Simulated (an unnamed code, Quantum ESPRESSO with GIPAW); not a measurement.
# Ca3(PO4)2: from the crystal structure to its NMR spectrum

The task is to compute NMR shifts of Ca3(PO4)2 site by site and to simulate its spectra.

Main program and level: Quantum ESPRESSO with GIPAW 8.0dev (patched build); DFT, PBEsol, plane-wave PAW (pslibrary 1.0.0 recipes), scalar-relativistic, GIPAW; a patched development version of the program.

This is a report of a sequence of runs, with most program output left out.

### 1. The starting structure

It takes space group C2 (No. 5, monoclinic). The conventional cell has a = 5.622 Å, b = 8.920 Å, c = 7.234 Å, α = 90.00°, β = 90.54°, γ = 90.00°. Nearest to Ca lie 6 O at 2.26 to 2.59 Å. Nearest to Ca lie 6 O at 2.37 to 2.85 Å. Nearest to P lie 4 O at 1.52 to 1.59 Å. P has 4 O at 1.56 to 1.57 Å nearest. O has 1 P at 1.59 Å and 4 Ca at 2.43 to 2.85 Å nearest. O has 1 P at 1.52 Å and 1 Ca at 2.26 Å nearest. Farther neighbours and most contacts between anions are not listed.

As a file:

```cif
data_structure
_symmetry_space_group_name_H-M 'P 1'
_symmetry_Int_Tables_number 1
_cell_length_a 5.2719
_cell_length_b 5.2719
_cell_length_c 7.2338
_cell_angle_alpha 90.287
_cell_angle_beta 90.287
_cell_angle_gamma 115.559
_cell_volume 181.37
loop_
_atom_site_label
_atom_site_type_symbol
_atom_site_fract_x
_atom_site_fract_y
_atom_site_fract_z
_atom_site_occupancy
Ca1 Ca 0.00848 0.99132 0.27304 1
Ca2 Ca 0.00868 0.99152 0.72696 1
Ca3 Ca 0.68815 0.31185 0.00000 1
P4 P 0.34716 0.65284 0.00000 1
P5 P 0.65164 0.34836 0.50000 1
O6 O 0.23100 0.31929 0.99458 1
O7 O 0.68071 0.76900 0.00542 1
O8 O 0.25863 0.76248 0.82850 1
O9 O 0.23752 0.74137 0.17150 1
O10 O 0.74367 0.24768 0.31898 1
O11 O 0.75232 0.25633 0.68102 1
O12 O 0.32475 0.22076 0.50145 1
O13 O 0.77924 0.67525 0.49855 1
```

The cell is a computed entry of the Materials Project; it need not be the form that is stable at ambient conditions.

This structure had its atoms relaxed beforehand (DFT, PBEsol, plane-wave PAW (pslibrary 1.0.0 recipes), Quantum ESPRESSO with GIPAW), starting from the database entry, since shieldings follow bond lengths closely.

### 2. The SCF step

The shielding is a linear response of the occupied states, which this run provides. It is converged far beyond what an energy needs, since the response uses the wavefunctions themselves. No empty states are asked for: the response is solved without them. The mesh has a spacing of 0.34 Å⁻¹ at most. The PAW files were made with ld1.x from the pslibrary 1.0.0 recipes, with GIPAW reconstruction switched on.

scf.in reads:

```
&control
  calculation = 'scf'
  prefix = 'x'
  outdir = './tmp/'
  pseudo_dir = './'
/
&system
  ibrav = 0
  nat = 13
  ntyp = 3
  ecutwfc = 55
  ecutrho = 330
  nbnd = 44
/
&electrons
  conv_thr = 1.0d-10
  mixing_beta = 0.7
  electron_maxstep = 100
/
ATOMIC_SPECIES
  Ca 40.078 Ca.pbesol-spn-kjpaw_psl.1.0.0-gipaw.UPF
  P 30.974 P.pbesol-n-kjpaw_psl.1.0.0-gipaw.UPF
  O 15.999 O.pbesol-n-kjpaw_psl.1.0.0-gipaw.UPF
CELL_PARAMETERS angstrom
  2.81085500 -4.46005900 0.00000000
  2.81085500 4.46005900 0.00000000
  -0.06787200 0.00000000 7.23349500
ATOMIC_POSITIONS crystal
  Ca 0.00848459 0.99131863 0.27303801
  Ca 0.00868137 0.99151541 0.72696199
  Ca 0.68815471 0.31184529 0.00000000
  P 0.34715681 0.65284319 0.00000000
  P 0.65163543 0.34836457 0.50000000
  O 0.23099535 0.31928865 0.99458269
  O 0.68071135 0.76900465 0.00541731
  O 0.25862763 0.76248051 0.82850105
  O 0.23751949 0.74137237 0.17149895
  O 0.74367410 0.24768405 0.31898378
  O 0.75231595 0.25632590 0.68101622
  O 0.32475063 0.22076039 0.50144807
  O 0.77923961 0.67524937 0.49855193
K_POINTS automatic
  4 4 3 0 0 0
```

Launch:

```console
$ mpirun -np 4 pw.x -nk 4 -in scf.in > scf.out
```

It converged in 50 cycles to an estimated accuracy of 3e-11 Ry, on 17 irreducible k-points.

### 3. Shieldings

A uniform field breaks periodicity, so gipaw.x applies it as a wave of small q and takes the limit. It solves for the first-order states, builds the induced current and gets the field at each nucleus by Biot–Savart; the PAW spheres add what the smooth waves miss near the nuclei. pawproj makes the reconstruction use the PAW data sets' own projectors.

nmr.in reads:

```
&inputgipaw
  job = 'nmr'
  prefix = 'x'
  tmp_dir = './tmp/'
  restart_mode = 'from_scratch'
  verbosity = 'low'
  q_gipaw = 0.01
  spline_ps = .true.
  conv_threshold = 1.0d-11
  use_nmr_macroscopic_shape = .false.
  pawproj(1) = .true.
  pawproj(2) = .true.
  pawproj(3) = .true.
/
```

Launch:

```console
$ mpirun -np 4 gipaw.x -in nmr.in > nmr.out
```

The f-sum rule is met to 0.0041 of 88.3 (0.005 %). Converged shieldings require that this miss be small, but a small miss does not prove them.

From the symmetric part of each tensor, with principal values σ11 ≤ σ22 ≤ σ33: σ_iso is their mean, the span is σ33 − σ11 and the skew 3(σ_iso − σ22)/span. (gipaw.x prints an anisotropy in another convention.)

```csv
site,atom no.,atoms in cell,σ_iso (ppm),span (ppm),skew
Ca(1),1,2,1063,42,-0.22
Ca(2),3,1,1100,156,0.05
P(1),4,1,271.3,98.3,0.38
P(2),5,1,277.8,14.4,-0.97
O(1),6,2,92.0,22.3,0.03
O(2),8,2,80.8,81.8,0.87
O(3),10,2,88.2,97.9,-0.04
O(4),12,2,73.9,104.4,-0.18
```

The macroscopic shape term is switched off. For a spherical sample the valence susceptibility of this run would add about 8 ppm to every site, a rough estimate, since the susceptibility converges slowly and lacks part of the PAW terms. Differences within the crystal don't depend on it, but shieldings of different compounds can't be compared to better than a few ppm without it.

In this run the largest span is that of Ca(2) (site symmetry 2), with principal values 1023, 1098 and 1180 ppm.

How the isotropic values are made up (ppm). The core part is that of the free atom's core; bare is the current of the smooth valence states; the last two are what the PAW spheres add to the diamagnetic and the paramagnetic current:

```csv
site,core,bare,"reconstruction, dia","reconstruction, para"
Ca(1),1264.0,96.5,-3.5,-293.7
Ca(2),1264.0,99.3,-3.4,-259.6
P(1),907.9,-42.2,-2.0,-592.3
P(2),907.9,-41.4,-2.0,-586.6
O(1),270.5,24.3,17.6,-220.4
O(2),270.5,21.5,17.6,-228.9
O(3),270.5,23.3,17.8,-223.4
O(4),270.5,19.0,17.9,-233.5
```

### 4. Electric field gradients

43Ca and 17O have a quadrupole moment, which couples to the field gradient and broadens the lines. The gradient is a property of the ground-state density and needs no response; it is taken from a second code that counts the whole PAW charge. C_Q = eQV_zz/h, with Q = -0.0408 barn for 43Ca, -0.02558 barn for 17O.

This step: DFT, PBEsol, plane-wave PAW, default files (PAW set soft_2), scalar-relativistic, field gradients (unnamed code), on the same atoms.

input.yaml reads:

```yaml
crystal:
  lattice:
    - [2.810855, -4.460059, 0.0]
    - [2.810855, 4.460059, 0.0]
    - [-0.067872, 0.0, 7.233495]
  atoms:
    - { symbol: Ca, position: [0.0084845877, 0.9913186261, 0.2730380059] }
    - { symbol: Ca, position: [0.0086813739, 0.9915154123, 0.7269619941] }
    - { symbol: Ca, position: [0.6881547059, 0.3118452941, 0.0] }
    - { symbol: P, position: [0.3471568078, 0.6528431922, 0.0] }
    - { symbol: P, position: [0.6516354258, 0.3483645742, 0.5] }
    - { symbol: O, position: [0.2309953486, 0.3192886524, 0.9945826886] }
    - { symbol: O, position: [0.6807113476, 0.7690046514, 0.0054173114] }
    - { symbol: O, position: [0.258627629, 0.7624805105, 0.8285010499] }
    - { symbol: O, position: [0.2375194895, 0.741372371, 0.1714989501] }
    - { symbol: O, position: [0.7436740992, 0.2476840542, 0.3189837824] }
    - { symbol: O, position: [0.7523159458, 0.2563259008, 0.6810162176] }
    - { symbol: O, position: [0.3247506279, 0.2207603887, 0.5014480658] }
    - { symbol: O, position: [0.7792396113, 0.6752493721, 0.4985519342] }
kpoints:
  mp_grid: { grid: [4, 4, 3] }
scf:
  occupations: { method: fixed }
hamiltonian:
  xc: pbesol
  pseudopotentials: { kind: paw, frozen_core: stored }
output:
  forces: false
  stress: false
  efg: { quadrupole_moments_barn: { Ca: -0.0408, O: -0.02558 } }
```

Launch:

```console
$ dft run input.yaml --threads 4 --pin off --max-ram 16384MiB --backend cpu --events-out ev --progress --plain --runs-dir out
```

Elapsed: 5.2 s, on 4 threads; peak memory 0.52 GiB.

Among nuclei of half-integer spin the second-order effect is largest for 17O on O(3) (spin 5/2, C_Q -6.09 MHz): at 9.4 T it moves the centre of gravity of the MAS line by -80 ppm from δ_iso, and by a quarter of that at twice the field, by δ_Q = −(3/40)(C_Q/ν0)²(1 + η²/3)[I(I+1) − 3/4]/[I²(2I−1)²] × 10⁶ ppm with ν0 = 54.3 MHz.

### 5. NMR parameters by site

A shielding is counted from the bare nucleus and a shift from a reference compound, with the opposite sign. A fitted line does better than one reference, as its slope takes up part of the functional's error.

Shifts follow from reference lines fitted to measured solids with this functional and these files. 31P: δ = (270.4 − σ) / 1.153, zero at H3PO4 85%, fitted to 9 measured values, from AlPO4, BPO4, CaP2H6O9, CsH2PO4, GaPO4, Li3PO4, Na2PHO4 and NH4H2PO4, with a scatter of 1.1 ppm r.m.s., on σ without the shape term; 43Ca: δ = (1116 − σ) / 1.218, zero at aqueous Ca2+, fitted to 5 measured values, from CaCl2, CaCrO4, Ca(OH)2, CaSO4·2H2O and CaO, with a scatter of 6.0 ppm r.m.s., with σ taken with the shape term of a sphere (7.8 ppm here). Kinds of site that fitted badly were split off after the misses were seen, so the scatter is that of the points kept.

Covalently bonded atoms count as neighbours within 1.18 times the sum of their radii. Otherwise a cation's neighbours lie within 1.2 times its shortest bond (1.3 for large cations, each anion's radius taken off where they differ), and an anion's are the cations that count it.

```csv
site,atom no.,atoms in cell,surroundings,bonds (Å),δ_iso (ppm),C_Q (MHz),η_Q
Ca(1),1,2,CaO6,2.26 to 2.59,37,2.15,0.60
Ca(2),3,1,CaO8,2.37 to 3.05,7,3.74,0.61
P(1),4,1,"PO4, Q0",1.52 to 1.59,-0.7,-,-
P(2),5,1,"PO4, Q0",1.56 to 1.57,-6.3,-,-
O(1),6,2,non-bridging on P; 5 neighbours,1.59 to 2.85,-,-4.85,0.36
O(2),8,2,non-bridging on P; 3 neighbours,1.52 to 3.05,-,-4.71,0.44
O(3),10,2,non-bridging on P; 3 neighbours,1.57 to 2.37,-,-6.09,0.42
O(4),12,2,non-bridging on P; 3 neighbours,1.56 to 2.28,-,-5.73,0.19
```

By surroundings the Ca shifts are 8-coordinate: 7; 6-coordinate: 37 ppm. The 2 P sites spread over 6.5 ppm in shielding, from P(1) (least shielded) to P(2). The 4 O sites spread over 18.1 ppm in shielding, from O(4) (least shielded) to O(1).

Simulated spectrum: 31P MAS at 15 kHz, 20 T (345.0 MHz), lines broadened by 1.2 ppm; rigid lattice, with dipolar and J couplings left out. Lines over 1.5 % of the strongest (ppm: area): 42.8: 0.09, -0.7: 0.82, -6.3: 1.00, -44.2: 0.07, -87.7: 0.02. Spinning sidebands lie 43.5 ppm apart.

At this broadening the 2 isotropic lines are resolved.

Simulated spectrum: 43Ca fast MAS, 18.8 T (53.9 MHz), central transition to second order, lines broadened by 3 ppm; rigid lattice, with dipolar and J couplings and satellite transitions left out.

δ (ppm), intensity and a bar:
```
     51.1       0.00 
     48.3       0.00 
     45.4       0.01 
     42.6       0.01 
     40.0       0.02 #
     37.1       0.22 #######
     34.3       0.80 ########################
     32.3       1.00 ##############################
     31.7       0.96 #############################
     28.8       0.42 #############
     26.0       0.10 ###
     23.4       0.02 #
     20.5       0.01 
     17.7       0.00 
     14.8       0.00 
     12.2       0.00 
      9.4       0.00 
      6.5       0.03 #
      3.9       0.09 ###
      1.0       0.11 ###
     -1.8       0.14 ####
     -4.4       0.19 ######
     -7.3       0.18 #####
    -10.1       0.20 ######
    -13.0       0.12 ####
    -15.6       0.08 ##
    -18.4       0.06 ##
    -21.3       0.04 #
    -23.9       0.02 #
    -26.7       0.01 
    -29.6       0.00 
    -32.2       0.00 
    -35.1       0.00 
    -37.9       0.00 
    -40.5       0.00
```

Most prominent maxima (ppm: height): 32.3: 1.00, -10.1: 0.20.

### 6. Results

```
31P shift                        : -0.7, -6.3 ppm
43Ca shift                       : 37, 7 ppm
43Ca size of C_Q                 : 2.15, 3.74 MHz
17O shielding without shape term : 73.9, 80.8, 88.2, 92.0 ppm
17O size of C_Q                  : 5.73, 4.71, 6.09, 4.85 MHz
```

In words: 31P has 2 sites, in the ratio 1:1: P(1) (PO4, Q0) at a shift of -0.7 and P(2) (PO4, Q0) at a shift of -6.3 ppm. 43Ca has 2 sites, in the ratio 2:1: Ca(1) (CaO6) at a shift of 37 and Ca(2) (CaO8) at a shift of 7 ppm. No sound run at another cutoff or mesh is at hand, so convergence rests on the f-sum rule and on experience with these files. Semilocal functionals place the empty 3d states of Ca too low, which is known to deshield neighbouring O too much. In PBE checks against another PAW code, field gradients made this way came out (cores as stored) 4 to 9 % larger on O (three silicas and corundum) and 6 % smaller on Al (corundum alone). This build of gipaw.x prints that it is not audited and that its numbers are no references by themselves. It also reports spline_ps as false although the input sets it; why was not traced. The field gradients use PAW files made for PBE.

[Logs are printed without paths, hosts, clocks, repeated set-up lines and the standing remarks that a program may print on its own settings, such as how far it seeks lower states.]

[Hosts, paths, dates, database ids (printed as entryN), source tags and the programs' standing remarks are cut or masked in the printed files.]

[Where no reference line passes its bar on scatter, no shift is given, so a measured shift of this compound may stand uncompared.]
